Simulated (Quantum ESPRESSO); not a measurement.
# BaF2 (Frankdicksonite): functionals and potentials for phonons

Aim: how far do the phonons of BaF2 (Frankdicksonite) hang on the functional and the potentials?

Method: DFT LDA, scalar-relativistic, plane waves, PseudoDojo norm-conserving pseudopotentials, in Quantum ESPRESSO 7.5.

## (1) The starting structure

Symmetry: Fm-3m, No. 225, cubic system. Conventional cell: a = 6.200 Å, b = 6.200 Å, c = 6.200 Å, α = 90.00°, β = 90.00°, γ = 90.00°. Nearest to Ba lie 8 F at 2.68 Å. F has 4 Ba at 2.68 Å nearest. Farther neighbours and most contacts between anions are not listed.

## (2) A probe with smearing

A cheap run with smearing and empty bands tells whether the crystal has a gap, which decides between fixed occupations and smearing later on.

File probe.in:

```
&control
   calculation = 'scf'
   prefix = 'x'
   outdir = './tmp'
   pseudo_dir = './pseudo'
   tprnfor = .true.
   tstress = .true.
   verbosity = 'high'
/
&system
   ibrav = 0
   nat = 3
   ntyp = 2
   ecutwfc = 84.0
   occupations = 'smearing'
   smearing = 'gaussian'
   degauss = 0.01
/
&electrons
   conv_thr = 1.0d-07
   mixing_beta = 0.7
   electron_maxstep = 100
/
ATOMIC_SPECIES
 Ba    137.3270  Ba.upf
 F      18.9984  F.upf
CELL_PARAMETERS angstrom
     0.000000000    3.100050000    3.100050000
     3.100050000    0.000000000    3.100050000
     3.100050000    3.100050000    0.000000000
ATOMIC_POSITIONS crystal
 Ba     0.000000000   0.000000000   0.000000000
 F      0.250000000   0.250000000   0.250000000
 F      0.750000000   0.750000000   0.750000000
K_POINTS automatic
 6 6 6 0 0 0
```

Started as:

```bash
> OMP_NUM_THREADS=1 mpirun -n 4 pw.x -nk 4 -in probe.in > probe.out
```

What it wrote:

```text
[banners, grids, parts of the stress and lines that vanish by symmetry left out]
Program PWSCF v.7.5
     Message from routine setup:
     using ibrav=0 with symmetry is DISCOURAGED, use correct ibrav instead
[...]
kinetic-energy cutoff     =      84.0000  Ry
     charge density cutoff     =     336.0000  Ry
     scf convergence threshold =      1.0E-07
[...]
Exchange-correlation= SLA  PW   NOGX NOGC
                           (   1   4   0   0   0   0   0)
[...]
48 Sym. Ops., with inversion, found
[...]
(     0          1          0      )
                  (     0          0          1      )
[...]
( -0.0000000  1.0000000  0.0000000 )
                  ( -0.0000000  0.0000000  1.0000000 )
[...]
(     1          0         -1      )
                  (     0          0         -1      )
[...]
(    -1          1          0      )
                  (     0          1         -1      )
[...]
( -1.0000000  0.0000000 -0.0000000 )
                  ( -0.0000000  1.0000000 -0.0000000 )
[...]
number of k points=    16  Gaussian smearing, width (Ry)=  0.0100
[...]
End of self-consistent calculation
[...]
the Fermi energy is     6.7381 ev
!    total energy              =    -155.16443635 Ry
[...]
convergence has been achieved in   8 iterations
[...]
atom    1 type  1   force =     0.00000000    0.00000000    0.00000000
     atom    2 type  2   force =    -0.00000000   -0.00000000   -0.00000000
     atom    3 type  2   force =     0.00000000    0.00000000    0.00000000
[...]
Total force =     0.000000     Total SCF correction =     0.000000
[...]
total   stress  (Ry/bohr**3)                   (kbar)     P=      -41.50
[...]
XML data file, charge density, pseudopotentials, collected wavefunctions

   JOB DONE.
```

The job ended after 11 s (4 MPI ranks of Intel Xeon at 2.70GHz, shared host; 41 s of CPU time).

This step gave:

```
volume per atom   : 19.86 Å³
pressure          : -4.15 GPa
gap on the k-mesh : 6.451 eV
```

A gap of 6.5 eV opens on this mesh, so the crystal is taken as an insulator; the start stands at -4.2 GPa.

## (3) Relaxation

The relaxation runs at a cutoff a fifth above that of the response, since stress converges more slowly with the basis than frequencies do. Forces and stress are brought to rest with tight thresholds.

File relax.in:

```
&control
   calculation = 'vc-relax'
   prefix = 'x'
   outdir = './tmp'
   pseudo_dir = './pseudo'
   tprnfor = .true.
   tstress = .true.
   forc_conv_thr = 2.0d-05
   etot_conv_thr = 1.0d-07
   nstep = 40
/
&system
   ibrav = 0
   nat = 3
   ntyp = 2
   ecutwfc = 101
   occupations = 'fixed'
   nbnd = 14
/
&electrons
   conv_thr = 1.0d-11
   mixing_beta = 0.7
   electron_maxstep = 100
/
&ions
/
&cell
   press_conv_thr = 0.2
/
ATOMIC_SPECIES
 Ba    137.3270  Ba.upf
 F      18.9984  F.upf
CELL_PARAMETERS angstrom
     0.000000000    3.100050000    3.100050000
     3.100050000    0.000000000    3.100050000
     3.100050000    3.100050000    0.000000000
ATOMIC_POSITIONS crystal
 Ba     0.000000000   0.000000000   0.000000000
 F      0.250000000   0.250000000   0.250000000
 F      0.750000000   0.750000000   0.750000000
K_POINTS automatic
 6 6 6 0 0 0
```

Started as:

```bash
> OMP_NUM_THREADS=1 mpirun -n 4 pw.x -nk 4 -in relax.in > relax.out
```

What it wrote:

```text
[banners, grids, parts of the stress and lines that vanish by symmetry left out]
[banner, memory and clock lines left out]
Program PWSCF v.7.5

[...]
kinetic-energy cutoff     =     101.0000  Ry
     charge density cutoff     =     404.0000  Ry
     scf convergence threshold =      1.0E-11
[...]
energy convergence thresh.=      1.0E-07
     force convergence thresh. =      2.0E-05
     press convergence thresh. =      2.0E-01
     Exchange-correlation= SLA  PW   NOGX NOGC
                           (   1   4   0   0   0   0   0)
[...]
48 Sym. Ops., with inversion, found
[...]
number of k points=    16
[...]
End of self-consistent calculation
[...]
highest occupied, lowest unoccupied level (ev):     2.7696    9.2207
!    total energy              =    -155.16447960 Ry
[...]
convergence has been achieved in  12 iterations
[...]
atom    1 type  1   force =    -0.00000000    0.00000000   -0.00000000
     atom    2 type  2   force =    -0.00000000    0.00000000    0.00000000
     atom    3 type  2   force =     0.00000000   -0.00000000   -0.00000000
     Total force =     0.000000     Total SCF correction =     0.000000
[...]
total   stress  (Ry/bohr**3)                   (kbar)     P=      -41.53
[...]
number of bfgs steps    =   0
[...]
CELL_PARAMETERS (angstrom)
[...]
ATOMIC_POSITIONS (crystal)
Ba               0.0000000000       -0.0000000000        0.0000000000
F                0.2500000000        0.2500000000        0.2500000000
F                0.7500000000        0.7500000000        0.7500000000
[...]
New effective cutoffs (rho, wfc):  409.24  102.44
[...]
End of self-consistent calculation
[...]
highest occupied, lowest unoccupied level (ev):     2.9678    9.5112
!    total energy              =    -155.16654687 Ry
[...]
convergence has been achieved in   8 iterations
[...]
atom    1 type  1   force =     0.00000000   -0.00000000    0.00000000
     atom    2 type  2   force =     0.00000000    0.00000000    0.00000000
     atom    3 type  2   force =    -0.00000000    0.00000000    0.00000000
     Total force =     0.000000     Total SCF correction =     0.000000
[...]
total   stress  (Ry/bohr**3)                   (kbar)     P=      -30.17
[...]
number of bfgs steps    =   1
[...]
CELL_PARAMETERS (angstrom)
[...]
ATOMIC_POSITIONS (crystal)
Ba              -0.0000000000        0.0000000000       -0.0000000000
[...]
New effective cutoffs (rho, wfc):  418.10  104.66
[...]
End of self-consistent calculation
[...]
highest occupied, lowest unoccupied level (ev):     3.2796    9.9631
!    total energy              =    -155.16829443 Ry
[...]
convergence has been achieved in   9 iterations
[...]
atom    1 type  1   force =     0.00000000   -0.00000000   -0.00000000
     atom    2 type  2   force =    -0.00000000    0.00000000    0.00000000
     atom    3 type  2   force =     0.00000000   -0.00000000   -0.00000000
     Total force =     0.000000     Total SCF correction =     0.000000
[...]
total   stress  (Ry/bohr**3)                   (kbar)     P=      -10.47
[...]
number of bfgs steps    =   2
[...]
CELL_PARAMETERS (angstrom)
[...]
ATOMIC_POSITIONS (crystal)
[...]
New effective cutoffs (rho, wfc):  422.78  105.83
[...]
End of self-consistent calculation
[...]
highest occupied, lowest unoccupied level (ev):     3.4471   10.2033
!    total energy              =    -155.16850048 Ry
[...]
convergence has been achieved in   9 iterations
[...]
atom    1 type  1   force =     0.00000000   -0.00000000   -0.00000000
     atom    2 type  2   force =     0.00000000    0.00000000    0.00000000
     atom    3 type  2   force =    -0.00000000    0.00000000   -0.00000000
     Total force =     0.000000     Total SCF correction =     0.000000
[...]
total   stress  (Ry/bohr**3)                   (kbar)     P=        1.04
[...]
number of bfgs steps    =   3
[...]
CELL_PARAMETERS (angstrom)
[...]
ATOMIC_POSITIONS (crystal)
[...]
New effective cutoffs (rho, wfc):  422.36  105.72
[...]
End of self-consistent calculation
[...]
highest occupied, lowest unoccupied level (ev):     3.4319   10.1816
!    total energy              =    -155.16850241 Ry
[...]
convergence has been achieved in   6 iterations
[...]
atom    1 type  1   force =     0.00000000    0.00000000   -0.00000000
     atom    2 type  2   force =    -0.00000000   -0.00000000   -0.00000000
     atom    3 type  2   force =     0.00000000    0.00000000    0.00000000
     Total force =     0.000000     Total SCF correction =     0.000000
[...]
total   stress  (Ry/bohr**3)                   (kbar)     P=       -0.03
[...]
number of bfgs steps    =   4
[...]
small trust_radius: resetting bfgs history
[...]
CELL_PARAMETERS (angstrom)
[...]
ATOMIC_POSITIONS (crystal)
[...]
New effective cutoffs (rho, wfc):  422.36  105.72
[...]
End of self-consistent calculation
[...]
highest occupied, lowest unoccupied level (ev):     3.4321   10.1818
!    total energy              =    -155.16850241 Ry
[...]
convergence has been achieved in   3 iterations
[...]
atom    1 type  1   force =     0.00000000    0.00000000   -0.00000000
     atom    2 type  2   force =     0.00000000    0.00000000    0.00000000
     atom    3 type  2   force =    -0.00000000   -0.00000000    0.00000000
     Total force =     0.000000     Total SCF correction =     0.000000
[...]
total   stress  (Ry/bohr**3)                   (kbar)     P=       -0.02
[...]
bfgs converged in   6 scf cycles and   5 bfgs steps
[...]
End of BFGS Geometry Optimization
     Final enthalpy           =    -155.1685024130 Ry
     File ./tmp/x.bfgs deleted, as requested
[...]
CELL_PARAMETERS (angstrom)
[...]
ATOMIC_POSITIONS (crystal)
[...]
F                0.2500000000        0.2500000000        0.2500000000
F                0.7500000000        0.7500000000        0.7500000000
[...]
Final scf calculation at the relaxed structure.
[...]
kinetic-energy cutoff     =     101.0000  Ry
     charge density cutoff     =     404.0000  Ry
     scf convergence threshold =      1.0E-13
[...]
press convergence thresh. =      2.0E-01
     Exchange-correlation= SLA  PW   NOGX NOGC
                           (   1   4   0   0   0   0   0)
[...]
48 Sym. Ops., with inversion, found
[...]
number of k points=    16
[...]
End of self-consistent calculation
[...]
highest occupied, lowest unoccupied level (ev):     3.4321   10.1818
!    total energy              =    -155.16849341 Ry
[...]
convergence has been achieved in  12 iterations
[...]
atom    1 type  1   force =    -0.00000000    0.00000000    0.00000000
     atom    2 type  2   force =     0.00000000    0.00000000   -0.00000000
     atom    3 type  2   force =    -0.00000000   -0.00000000    0.00000000
     Total force =     0.000000     Total SCF correction =     0.000000
[...]
total   stress  (Ry/bohr**3)                   (kbar)     P=       -0.06
[...]
XML data file, charge density, pseudopotentials, collected wavefunctions
```

Run time: 74 s. Hardware: 4 MPI ranks.

Relaxation path:

```csv
step,energy less that of the first step (eV),largest force (eV/Å),pressure (GPa),volume (Å³)
1,0.0000,0.0000,-4.15,59.58
2,-0.0281,0.0000,-3.02,58.33
3,-0.0519,0.0000,-1.05,56.49
4,-0.0547,0.0000,0.10,55.55
5,-0.0547,0.0000,0.00,55.64
6,-0.0547,0.0000,0.00,55.63
7,-0.0546,0.0000,-0.01,55.63
```

| conventional cell, symmetrised | before | after | change |
| --- | --- | --- | --- |
| a (Å) | 6.200 | 6.060 | -2.3 % |
| b (Å) | 6.200 | 6.060 | -2.3 % |
| c (Å) | 6.200 | 6.060 | -2.3 % |
| volume (Å³/atom) | 19.86 | 18.54 | -6.6 % |

The relaxed structure:

```
Ba F
1.0
     0.00000    3.02997    3.02997
     3.02997    0.00000    3.02997
     3.02997    3.02997    0.00000
Ba F
1 2
Cartesian
  0.0000 0.0000 0.0000
  1.5150 1.5150 1.5150
  4.5450 4.5450 4.5450
```

The last row of the table of steps is pw.x's closing run on a basis chosen anew for the final cell, so its energy can jump.

Numbers from this step:

```yaml
volume_per_atom: 18.54 Å³
pressure: -0.006000 GPa
gap_on_the_k_mesh: 6.750 eV
```

The volume changes by -6.6 % from the cell with which this run began.

## (4) Ground state

Perturbation theory inherits every error of the wavefunctions, so the threshold is set near the limit of the arithmetic. With a gap, occupations are fixed, which also allows the response to an electric field.

File scf.in:

```
&control
   calculation = 'scf'
   prefix = 'x'
   outdir = './tmp'
   pseudo_dir = './pseudo'
   tprnfor = .true.
   tstress = .true.
/
&system
   ibrav = 0
   nat = 3
   ntyp = 2
   ecutwfc = 84.0
   occupations = 'fixed'
   nbnd = 14
/
&electrons
   conv_thr = 1.0d-12
   mixing_beta = 0.7
   electron_maxstep = 100
/
ATOMIC_SPECIES
 Ba    137.3270  Ba.upf
 F      18.9984  F.upf
CELL_PARAMETERS angstrom
     0.000000000    3.029968066    3.029968066
     3.029968066    0.000000000    3.029968066
     3.029968066    3.029968066    0.000000000
ATOMIC_POSITIONS crystal
 Ba     0.000000000   0.000000000   0.000000000
 F      0.250000000   0.250000000   0.250000000
 F      0.750000000   0.750000000   0.750000000
K_POINTS automatic
 6 6 6 0 0 0
```

Started as:

```bash
> OMP_NUM_THREADS=1 mpirun -n 4 pw.x -nk 4 -in scf.in > scf.out
```

What it wrote:

```text
[banners, grids, parts of the stress and lines that vanish by symmetry left out]
[banner, memory and clock lines left out]
Program PWSCF v.7.5

[...]
kinetic-energy cutoff     =      84.0000  Ry
     charge density cutoff     =     336.0000  Ry
     scf convergence threshold =      1.0E-12
[...]
Exchange-correlation= SLA  PW   NOGX NOGC
                           (   1   4   0   0   0   0   0)
[...]
48 Sym. Ops., with inversion, found
[...]
number of k points=    16
[...]
End of self-consistent calculation
[...]
highest occupied, lowest unoccupied level (ev):     3.4320   10.1818
!    total energy              =    -155.16845028 Ry
[...]
convergence has been achieved in  13 iterations
[...]
atom    1 type  1   force =     0.00000000    0.00000000    0.00000000
     atom    2 type  2   force =    -0.00000000    0.00000000   -0.00000000
     atom    3 type  2   force =     0.00000000   -0.00000000   -0.00000000
     Total force =     0.000000     Total SCF correction =     0.000000
[...]
total   stress  (Ry/bohr**3)                   (kbar)     P=       -0.08
[...]
XML data file, charge density, pseudopotentials, collected wavefunctions
```

The job ended after 13 s (4 MPI ranks).

Read from the output:

* pressure: -0.008 GPa

The cell stands at -0.008 GPa, close enough for phonons.

(Continued in part 2 of 5.)

[Host names and launcher messages were left out of these logs when they were recorded.]

[Logs are printed without paths, hosts, clocks, repeated set-up lines and the standing remarks that a program may print on its own settings, such as how far it seeks lower states.]

[Hosts, paths, dates, database ids (printed as entryN), source tags and the programs' standing remarks are cut or masked in the printed files.]
